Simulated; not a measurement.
# Charge state +2 of V_S (site 1) in SrAl2S4 (Cccm)

Aim: the structure, spin and electronic states of V_S (site 1) in SrAl2S4 (Cccm) with charge +2. The model is a cell of 56 host atoms with 1 S taken out.

Main program and level: unnamed code; plane-wave PAW DFT, PBEsol; relaxation and single points of a defect supercell at fixed charge in a uniform background.

## Step 1: Starting point

The cell holds 55 atoms: 8 Sr, 16 Al and 31 S. Cell: a = 14.695 Å, b = 11.978 Å, c = 11.937 Å, α = 75.8°, β = 52.2°, γ = 52.0°. It derives from SrAl2S4 (space group Cccm). Nearest the centre at fractional (0.324, 0.676, 0.591): Al13 at 2.25 Å, Al10 at 2.29 Å, Sr6 at 3.07 Å, Sr2 at 3.07 Å, S29 at 3.27 Å, S28 at 3.42 Å, S30 at 3.63 Å, Al12 at 3.71 Å. The cell carries charge +2.

The host's dielectric constants go in as inputs: (5.15, 4.65, 4.64) for the electrons alone, (9.32, 8.46, 7.92) with the ions, from a response run on this crystal (DFPT, PBEsol) at that run's own cell.

The cell's shortest repeat is 11.8 Å.

## Step 2: Geometry, PBEsol

Each atom starts 0.05 Å or so off its site in a random direction: a symmetric start keeps its symmetry, and would miss off-centre moves and Jahn–Teller distortions. Forces are taken at one point at (¼, ¼, ¼). The cell holds 2 electrons fewer than the neutral one, with a uniform background that keeps it neutral on the whole.

Input file qp2.relax/input.yaml:

```yaml
crystal:
  lattice:
    - [0.0, 10.36681709, 10.41477452]
    - [5.91708563, 0.0, 10.41477452]
    - [5.91708563, 10.36681709, 0.0]
  atoms:
    - { symbol: Sr, position: [0.375, 0.875, 0.125] }
    - { symbol: Sr, position: [0.375, 0.875, 0.625] }
    - { symbol: Sr, position: [0.875, 0.375, 0.125] }
    - { symbol: Sr, position: [0.875, 0.375, 0.625] }
    - { symbol: Sr, position: [0.125, 0.625, 0.375] }
    - { symbol: Sr, position: [0.125, 0.625, 0.875] }
    - { symbol: Sr, position: [0.625, 0.125, 0.375] }
    - { symbol: Sr, position: [0.625, 0.125, 0.875] }
    - { symbol: Al, position: [0.11860939, 0.88139061, 0.11981368] }
    - { symbol: Al, position: [0.11860939, 0.88139061, 0.61981368] }
    - { symbol: Al, position: [0.61860939, 0.38139061, 0.11981368] }
    - { symbol: Al, position: [0.61860939, 0.38139061, 0.61981368] }
    - { symbol: Al, position: [0.38139061, 0.61860939, 0.38018632] }
    - { symbol: Al, position: [0.38139061, 0.61860939, 0.88018632] }
    - { symbol: Al, position: [0.88139061, 0.11860939, 0.38018632] }
    - { symbol: Al, position: [0.88139061, 0.11860939, 0.88018632] }
    - { symbol: Al, position: [0.36981368, 0.13018632, 0.36860939] }
    - { symbol: Al, position: [0.36981368, 0.13018632, 0.86860939] }
    - { symbol: Al, position: [0.86981368, 0.63018632, 0.36860939] }
    - { symbol: Al, position: [0.86981368, 0.63018632, 0.86860939] }
    - { symbol: Al, position: [0.13018632, 0.36981368, 0.13139061] }
    - { symbol: Al, position: [0.13018632, 0.36981368, 0.63139061] }
    - { symbol: Al, position: [0.63018632, 0.86981368, 0.13139061] }
    - { symbol: Al, position: [0.63018632, 0.86981368, 0.63139061] }
    - { symbol: S, position: [0.32363615, 0.67636385, 0.09106717] }
    - { symbol: S, position: [0.32363615, 0.67636385, 0.59106717] }
    - { symbol: S, position: [0.82363615, 0.17636385, 0.09106717] }
    - { symbol: S, position: [0.82363615, 0.17636385, 0.59106717] }
    - { symbol: S, position: [0.17636385, 0.82363615, 0.40893283] }
    - { symbol: S, position: [0.17636385, 0.82363615, 0.90893283] }
    - { symbol: S, position: [0.67636385, 0.32363615, 0.40893283] }
    - { symbol: S, position: [0.67636385, 0.32363615, 0.90893283] }
    - { symbol: S, position: [0.34106717, 0.15893283, 0.07363615] }
    - { symbol: S, position: [0.34106717, 0.15893283, 0.57363615] }
    - { symbol: S, position: [0.84106717, 0.65893283, 0.07363615] }
    - { symbol: S, position: [0.84106717, 0.65893283, 0.57363615] }
    - { symbol: S, position: [0.15893283, 0.34106717, 0.42636385] }
    - { symbol: S, position: [0.15893283, 0.34106717, 0.92636385] }
    - { symbol: S, position: [0.65893283, 0.84106717, 0.42636385] }
    - { symbol: S, position: [0.65893283, 0.84106717, 0.92636385] }
    - { symbol: S, position: [0.41743096, 0.91743096, 0.33256904] }
    - { symbol: S, position: [0.41743096, 0.91743096, 0.83256904] }
    - { symbol: S, position: [0.91743096, 0.41743096, 0.33256904] }
    - { symbol: S, position: [0.91743096, 0.41743096, 0.83256904] }
    - { symbol: S, position: [0.08256904, 0.08256904, 0.16743096] }
    - { symbol: S, position: [0.08256904, 0.08256904, 0.66743096] }
    - { symbol: S, position: [0.58256904, 0.58256904, 0.16743096] }
    - { symbol: S, position: [0.58256904, 0.58256904, 0.66743096] }
    - { symbol: S, position: [0.08256904, 0.58256904, 0.16743096] }
    - { symbol: S, position: [0.08256904, 0.58256904, 0.66743096] }
    - { symbol: S, position: [0.58256904, 0.08256904, 0.16743096] }
    - { symbol: S, position: [0.58256904, 0.08256904, 0.66743096] }
    - { symbol: S, position: [0.41743096, 0.41743096, 0.33256904] }
    - { symbol: S, position: [0.41743096, 0.41743096, 0.83256904] }
    - { symbol: S, position: [0.91743096, 0.91743096, 0.33256904] }
    - { symbol: S, position: [0.91743096, 0.91743096, 0.83256904] }
  supercell: [1, 1, 1]
  defects: [{ vacancy: 25 }]
total_charge: 2
basis:
  ecutwfc: 420
  xc_grid: 2
hamiltonian:
  xc: pbesol
kpoints:
  mp_grid: { grid: [1, 1, 1], shift: [0.25, 0.25, 0.25] }
scf:
  occupations: { method: fixed }
  max_iter: 100
output:
  forces: true
  charged_corrections: { epsilon: [5.15, 4.65, 4.64], static_epsilon: [9.32, 8.46, 7.92] }
relax:
  f_tol: 0.02
  max_steps: 80
  random_displacement: { amplitude: 0.05, seed: 2543 }
checkpoint:
  write: "../qp2.relax.run"
  compress: false
  write_wavefunctions: true
  write_every: 100000
```

The run is started by

```bash
$ dft run input.yaml --threads 4 --pin off --max-ram 7536MiB --backend cpu --events-out ev --progress --plain --runs-dir out
```

Numbers of over 12 decimals in the logs are rounded to 6 here.

Log:

```text
[... repeated set-up lines and file paths are left out, and long positions are rounded to six places ...]
Engine: dft, aarch64-unknown-linux-gnu
Pseudopotentials: kind: paw
Pseudopotential: Sr, paw, valence charge 10, recommended cutoff 420 eV (normal), Sr.paw
Pseudopotential: Al, paw, valence charge 3, recommended cutoff 420 eV (normal), Al.paw
Pseudopotential: S, paw, valence charge 6, recommended cutoff 420 eV (normal), S.paw
Functional definition: PBEsol
  exchange = pbesol_x
  correlation = pbesol_c
Crystal: 55 atoms, lattice volume = 1277.713 Å³
Basis set: ecut = 420 eV, 24919 PW (Γ), exchange–correlation on 200×162×160 points (8 copies of the dense FFT grid, shifted against one another)
Bands: 211, of which v1, the nominal top of the filled ones, is band 156 counted from 1 (155 counted from 0)
Symmetry: 1 space group operations
k-points: 1
Non-local potential: Sr, projectors of the file, l = 0: 3, l = 1: 2, l = 2: 2
Non-local potential: Al, projectors of the file, l = 0: 2, l = 1: 2, l = 2: 1
Non-local potential: S, projectors of the file, l = 0: 2, l = 1: 2, l = 2: 2
PAW form: soft (Blöchl's): semilocal exchange-correlation on the pseudo side does not see the compensation charge
PAW frozen core: Sr, regenerated for the run's functional, and the local potential with it (the file was generated under x = pbe(κ = 0.804, μ = 0.219515), c = pbe(β = 0.066725))
PAW frozen core: Al, regenerated for the run's functional, and the local potential with it (the file was generated under x = pbe(κ = 0.804, μ = 0.219515), c = pbe(β = 0.066725))
PAW frozen core: S, regenerated for the run's functional, and the local potential with it (the file was generated under x = pbe(κ = 0.804, μ = 0.219515), c = pbe(β = 0.066725))
PAW one-centre angular grid: Sr, 110 points (default); XC on 64 Gauss nodes
PAW one-centre angular grid: Al, 110 points (default); XC on 64 Gauss nodes
PAW one-centre angular grid: S, 110 points (default); XC on 64 Gauss nodes
Initial density: superposition of atomic densities (neutral atoms scaled as one to the charged cell's electrons: chi_scale 0, normalization atom), corrected by the library's trained network
Initial wavefunctions: pseudopotential atomic-orbital guess
Functional: x = pbesol(κ = 0.804, μ = 0.123457), c = pbesol(β = 0.046)
SCF iter   1: F=—  HF=-63852.155563 eV  |F-HF|=—  |Δ(HF+E_count)|=         —  Δρ=8.28e-3  dr2=5.68e0  ethr=1.77e-3  ⟨swp⟩=6.0  Hψ=760  notcnv=0  defer=53
preconditioner: auto → Resta (q_TF=auto, 2.157 Å⁻¹)  ε∞=3.4  [insulator: Δε(μ)=1.555 eV  Ē_g=11.525 eV  n_scr=192 (ndim 8)  ℏωp=17.9 eV  f_vac=0.036  ε∞_Penn≈3.4]
SCF iter   2: F=—  HF=-63850.760163 eV  |F-HF|=—  |Δ(HF+E_count)|=    1.40e0  Δρ=4.56e-3  dr2=1.11e0  ethr=1.77e-3  ⟨swp⟩=3.0  Hψ=226  notcnv=0  defer=53
SCF iter   3: F=—  HF=-63850.589916 eV  |F-HF|=—  |Δ(HF+E_count)|=   1.70e-1  Δρ=7.87e-3  dr2=4.70e0  ethr=3.55e-4  ⟨swp⟩=4.0  Hψ=583  notcnv=0  defer=53  recentre
SCF iter   4: F=—  HF=-63850.617750 eV  |F-HF|=—  |Δ(HF+E_count)|=   2.78e-2  Δρ=3.19e-3  dr2=7.49e-1  ethr=3.55e-4  ⟨swp⟩=4.0  Hψ=368  notcnv=0  defer=53
SCF iter   5: F=—  HF=-63850.521265 eV  |F-HF|=—  |Δ(HF+E_count)|=   9.65e-2  Δρ=2.12e-3  dr2=3.43e-1  ethr=2.40e-4  ⟨swp⟩=3.0  Hψ=164  notcnv=0  defer=53
SCF iter   6: F=—  HF=-63850.479167 eV  |F-HF|=—  |Δ(HF+E_count)|=   4.21e-2  Δρ=1.28e-3  dr2=1.27e-1  ethr=1.10e-4  ⟨swp⟩=3.0  Hψ=163  notcnv=0  defer=53
SCF iter   7: F=—  HF=-63850.465040 eV  |F-HF|=—  |Δ(HF+E_count)|=   1.41e-2  Δρ=5.42e-4  dr2=2.39e-2  ethr=4.06e-5  ⟨swp⟩=3.0  Hψ=222  notcnv=0  defer=53
SCF iter   8: F=—  HF=-63850.463033 eV  |F-HF|=—  |Δ(HF+E_count)|=   2.01e-3  Δρ=1.63e-4  dr2=1.53e-3  ethr=7.64e-6  ⟨swp⟩=3.0  Hψ=166  notcnv=0  defer=53
SCF iter   9: F=—  HF=-63850.464070 eV  |F-HF|=—  |Δ(HF+E_count)|=   1.04e-3  Δρ=4.04e-5  dr2=9.10e-5  ethr=4.89e-7  ⟨swp⟩=2.0  Hψ=170  notcnv=0  defer=53
SCF iter  10: F=-63850.464066 eV  HF=-63850.464067 eV  |F-HF|=1.10e-6  |Δ(HF+E_count)|=   2.85e-6  Δρ=1.32e-5  dr2=3.19e-6  ethr=3.21e-9  ⟨swp⟩=3.0  Hψ=773  notcnv=0
SCF 1 converged in 10 iterations: F = -63850.464066 eV  dr2 = 3.19e-6
  greatest PAW one-centre occupation: 0.986 electrons in one spin orbital (limit 2), on the Sr atom at site 5 (counted from 0), in its partial waves of l = 0
relax step   1: F+E_penalty+E_count = -63850.46406561 eV  Δ(F+E_penalty+E_count) = +0.000e0 eV  max|allowed force component| = 1.503e0 eV/Å  Δτ_max = 0.0000 Å  (10 SCF iters, dr2 threshold 1.00e-5 eV, accepted)
[... the SCF cycles and remarks between the steps are left out from here to the last step ...]
relax step   2: F+E_penalty+E_count = -63851.93651335 eV  Δ(F+E_penalty+E_count) = -1.472e0 eV  max|allowed force component| = 1.170e0 eV/Å  Δτ_max = 0.1948 Å  (6 SCF iters, dr2 threshold 1.00e-4 eV, accepted)
relax step   3: F+E_penalty+E_count = -63852.51452090 eV  Δ(F+E_penalty+E_count) = -5.780e-1 eV  max|allowed force component| = 7.341e-1 eV/Å  Δτ_max = 0.1949 Å  (5 SCF iters, dr2 threshold 8.56e-5 eV, accepted)
relax step   4: F+E_penalty+E_count = -63852.73181000 eV  Δ(F+E_penalty+E_count) = -2.173e-1 eV  max|allowed force component| = 5.819e-1 eV/Å  Δτ_max = 0.1949 Å  (6 SCF iters, dr2 threshold 1.00e-4 eV, accepted)
relax step   5: F+E_penalty+E_count = -63852.89172111 eV  Δ(F+E_penalty+E_count) = -1.599e-1 eV  max|allowed force component| = 5.397e-1 eV/Å  Δτ_max = 0.2000 Å  (5 SCF iters, dr2 threshold 1.00e-4 eV, accepted)
relax step   6: F+E_penalty+E_count = -63853.05116671 eV  Δ(F+E_penalty+E_count) = -1.594e-1 eV  max|allowed force component| = 4.336e-1 eV/Å  Δτ_max = 0.1924 Å  (5 SCF iters, dr2 threshold 1.00e-4 eV, accepted)
relax step   7: F+E_penalty+E_count = -63853.13189384 eV  Δ(F+E_penalty+E_count) = -8.073e-2 eV  max|allowed force component| = 3.171e-1 eV/Å  Δτ_max = 0.1976 Å  (5 SCF iters, dr2 threshold 1.00e-4 eV, accepted)
relax step   8: F+E_penalty+E_count = -63853.13857158 eV  Δ(F+E_penalty+E_count) = -6.678e-3 eV  max|allowed force component| = 2.531e-1 eV/Å  Δτ_max = 0.0225 Å  (3 SCF iters, dr2 threshold 5.38e-5 eV, accepted)
relax step   9: F+E_penalty+E_count = -63853.14300455 eV  Δ(F+E_penalty+E_count) = -4.433e-3 eV  max|allowed force component| = 1.056e-1 eV/Å  Δτ_max = 0.0518 Å  (4 SCF iters, dr2 threshold 3.43e-5 eV, accepted)
relax step  10: F+E_penalty+E_count = -63853.14836959 eV  Δ(F+E_penalty+E_count) = -5.365e-3 eV  max|allowed force component| = 2.616e-2 eV/Å  Δτ_max = 0.0199 Å  (5 SCF iters, dr2 threshold 1.94e-6 eV, accepted)
SCF iter   1: F=—  HF=-63853.148316 eV  |F-HF|=—  |Δ(HF+E_count)|=         —  Δρ=2.49e-4  dr2=9.46e-4  ethr=2.67e-6  ⟨swp⟩=5.0  Hψ=396  notcnv=0  defer=53
SCF iter   2: F=—  HF=-63853.148137 eV  |F-HF|=—  |Δ(HF+E_count)|=   1.79e-4  Δρ=1.30e-4  dr2=2.06e-4  ethr=3.03e-7  ⟨swp⟩=3.0  Hψ=360  notcnv=0  defer=53
SCF iter   3: F=—  HF=-63853.148114 eV  |F-HF|=—  |Δ(HF+E_count)|=   2.25e-5  Δρ=2.65e-5  dr2=9.23e-6  ethr=6.60e-8  ⟨swp⟩=3.0  Hψ=392  notcnv=0  defer=51
SCF iter   4: F=—  HF=-63853.149116 eV  |F-HF|=—  |Δ(HF+E_count)|=   1.00e-3  Δρ=5.97e-6  dr2=7.15e-7  ethr=2.96e-9  ⟨swp⟩=2.0  Hψ=243  notcnv=0  defer=50
SCF iter   5: F=-63853.149116 eV  HF=-63853.149116 eV  |F-HF|=1.36e-8  |Δ(HF+E_count)|=   1.39e-7  Δρ=1.89e-6  dr2=7.40e-8  ethr=3.21e-11  ⟨swp⟩=5.0  Hψ=713  notcnv=0
SCF 11 converged in 5 iterations: F = -63853.149116 eV  dr2 = 7.40e-8
relax step  11: F+E_penalty+E_count = -63853.14911585 eV  Δ(F+E_penalty+E_count) = -7.463e-4 eV  max|allowed force component| = 8.874e-3 eV/Å  Δτ_max = 0.0071 Å  (5 SCF iters, accepted)
NSCF: frozen V_eff on 1 k-points
the band table was solved once a step of the walk had ended and its energy, with any forces and stress, was formed, with the checks that follow a solve (1177 applications of the Hamiltonian). They found nothing against the state; [...]
SCF converged after 5 iterations
Free energy (F): -63853.149116 eV
Harris-Foulkes:  -63853.149116 eV  (|F-HF|=1.36e-8)
Internal energy: -63853.149116 eV  (E = F + TS)
E sigma→0 (E₀):  -63853.149116 eV
Fermi energy:    4.299421 eV
--- Per-component energies (eV) ---
  E_band       = -1030.294416
  E_kinetic    = 5652.421349
  E_local      = -10658.388203  (includes V_loc(G=0)·N_el)
  E_nonlocal   = 2670.891098
  E_hartree    = 3161.235966
  E_xc         = -4986.590790
  E_vxc        = -4471.255088  (∫ρ·V_xc dr)
  E_paw        = -46542.304158  (= ΣΔE_a)
  E_vpaw       = -546.434698  (= ΣTr[D̂ρ^β])
  E_aug_tail   = -0.000002  (compensation charges beyond the density's cutoff)
  E_ewald      = -13153.715808
  E_core_change = 3.301432  (= ΣΔE_core)
  E_smearing   = -0.000000  (= −TS)
  E_closure    = 0.000000  (closes the sum)
  E_deformation_potential = 24.214091  (in the stress; not in F)
  Σ components = -63853.149116   (vs F -63853.149116, Δ=0.00e0)
--- Forces (eV/Å), atoms counted from 1 ---
  atom   1  Sr     0.00027412     0.00306939     0.00066520
  atom   2  Sr     0.00074456    -0.00234882     0.00081849
  [... 3 atoms left out ...]
  atom   6  Sr     0.00046868    -0.00007863    -0.00160932
  [... 3 atoms left out ...]
  atom  10  Al     0.00475122    -0.00363467     0.00006856
  [... 1 atom left out ...]
  atom  12  Al    -0.00633483     0.00036485     0.00047378
  atom  13  Al    -0.00778489     0.00135601    -0.00133841
  [... 14 atoms left out ...]
  atom  28  S     -0.00409500     0.00099773    -0.00053817
  atom  29  S      0.00106824    -0.00311641    -0.00064593
  atom  30  S      0.00005887     0.00327916    -0.00093579
  [... 14 atoms left out ...]
  atom  45  S      0.00332876     0.00433528     0.00153443
  [... 9 atoms left out ...]
  atom  55  S      0.00455694     0.00288085     0.00081166
  max |Σ_I F_I| component: 1.00e-4 eV/Å
--- Charged-cell corrections in eV (Makov–Payne, q = +2.000 e, ε = [9.320, 8.460, 7.920]) ---
  F (periodic)     = -63853.149116  (uncorrected; the corrections below are reported, never added to it)
  E_corr1          = +0.892876  (monopole, q²α_M/2ε̄L, of the cell on which ε is isotropic)
  F Makov-Payne    = -63852.256240  (F + E_corr1; no measured alignment; for a localised charge, not one spread in a band: unchecked)
  no potential alignment in this run, which stands beside a crystal: run the host's input off dft write-host-input, and read the two finished runs by dft place-levels (neither reads a slab, a wire or a sheet, whose cell leaves a vacuum)
--- Band table (eV) ---
  k-point 0: bands = ["-29.3402", "-29.3390", "-29.0922", "-29.0914", [... 203 left out ...] "10.4559", "10.4918", "10.5163", "10.5698"]
--- Relaxed structure (11 steps of the walk, 11 accepted, 0 SCFs on fresh bases) ---
  F+E_penalty+E_count = -63853.14911585 eV   max|allowed force component| = 8.874e-3 eV/Å
  atoms:
    - { symbol: Sr, position: [0.379605, 0.879150, 0.116061] }
    - { symbol: Sr, position: [0.373176, 0.887108, 0.631246] }
    [... 3 atoms left out ...]
    - { symbol: Sr, position: [0.112532, 0.626788, 0.891834] }
    [... 3 atoms left out ...]
    - { symbol: Al, position: [0.022626, 0.976812, 0.616466] }
    [... 1 atom left out ...]
    - { symbol: Al, position: [0.622498, 0.377024, 0.622417] }
    - { symbol: Al, position: [0.382573, 0.618080, 0.340856] }
    [... 14 atoms left out ...]
    - { symbol: S, position: [0.174688, 0.825326, 0.406288] }
    - { symbol: S, position: [0.186828, 0.813056, 0.898078] }
    - { symbol: S, position: [0.682927, 0.317020, 0.412423] }
    [... 14 atoms left out ...]
    - { symbol: S, position: [0.077995, 0.085819, 0.665388] }
    [... 9 atoms left out ...]
    - { symbol: S, position: [0.913166, 0.922285, 0.830403] }
```

It took 1.8 min on 4 threads of Arm Neoverse V1, shared host; peak memory 1.8 GiB; 6.8 min of CPU time.

Step by step:

| step | energy less that of the first step (eV) | largest force component (eV/Å) |
| --- | --- | --- |
| 1 | 0.0000 | 1.5026 |
| 2 | -1.4724 | 1.1702 |
| 3 | -2.0505 | 0.7341 |
| 4 | -2.2677 | 0.5819 |
| 5 | -2.4277 | 0.5397 |
| 6 | -2.5871 | 0.4336 |
| 7 | -2.6678 | 0.3171 |
| 8 | -2.6745 | 0.2531 |
| 9 | -2.6789 | 0.1056 |
| 10 | -2.6843 | 0.0262 |
| 11 | -2.6851 | 0.0089 |

The atoms that moved most (Å, from the sites as typed, ahead of the random displacement, the mean shift of all atoms taken out):

| atom | dx | dy | dz | length |
| --- | --- | --- | --- | --- |
| Al10 | 0.546 | -1.034 | -0.004 | 1.169 |
| Al13 | -0.235 | -0.400 | 0.009 | 0.464 |
| S27 | -0.153 | 0.099 | -0.002 | 0.182 |
| Sr6 | 0.111 | 0.041 | -0.109 | 0.161 |
| Sr2 | 0.109 | 0.041 | 0.109 | 0.160 |
| Sr8 | 0.097 | 0.050 | -0.078 | 0.134 |
| Sr4 | 0.096 | 0.050 | 0.076 | 0.133 |
| S29 | -0.126 | -0.009 | 0.001 | 0.126 |

The largest force component ends at 0.0089 eV/Å, within the tolerance of 0.02 eV/Å. The energy fell by 2.69 eV, counted from the randomly displaced start.

The atoms nearest to the centre after the run:

| atom | distance (Å) |
| --- | --- |
| Al13 | 2.695 |
| S29 | 3.163 |
| Sr2 | 3.228 |
| Sr6 | 3.232 |
| Al10 | 3.447 |
| S28 | 3.466 |
| S30 | 3.693 |
| Al12 | 3.773 |
| S45 | 3.776 |
| S55 | 3.785 |
| S40 | 3.824 |
| S49 | 3.826 |

[end of part 1 of 2]

[Logs are printed without paths, hosts, clocks, repeated set-up lines and the standing remarks that a program may print on its own settings, such as how far it seeks lower states.]

[Hosts, paths, dates, database ids (printed as entryN), source tags and the programs' standing remarks are cut or masked in the printed files.]

[A defect's name tells the site on which it was built; relaxed atoms can leave that site.]

[For some hosts the program warned that the k-mesh of the response run may be too coarse for force constants and the static dielectric constant; such warnings are not shown here.]
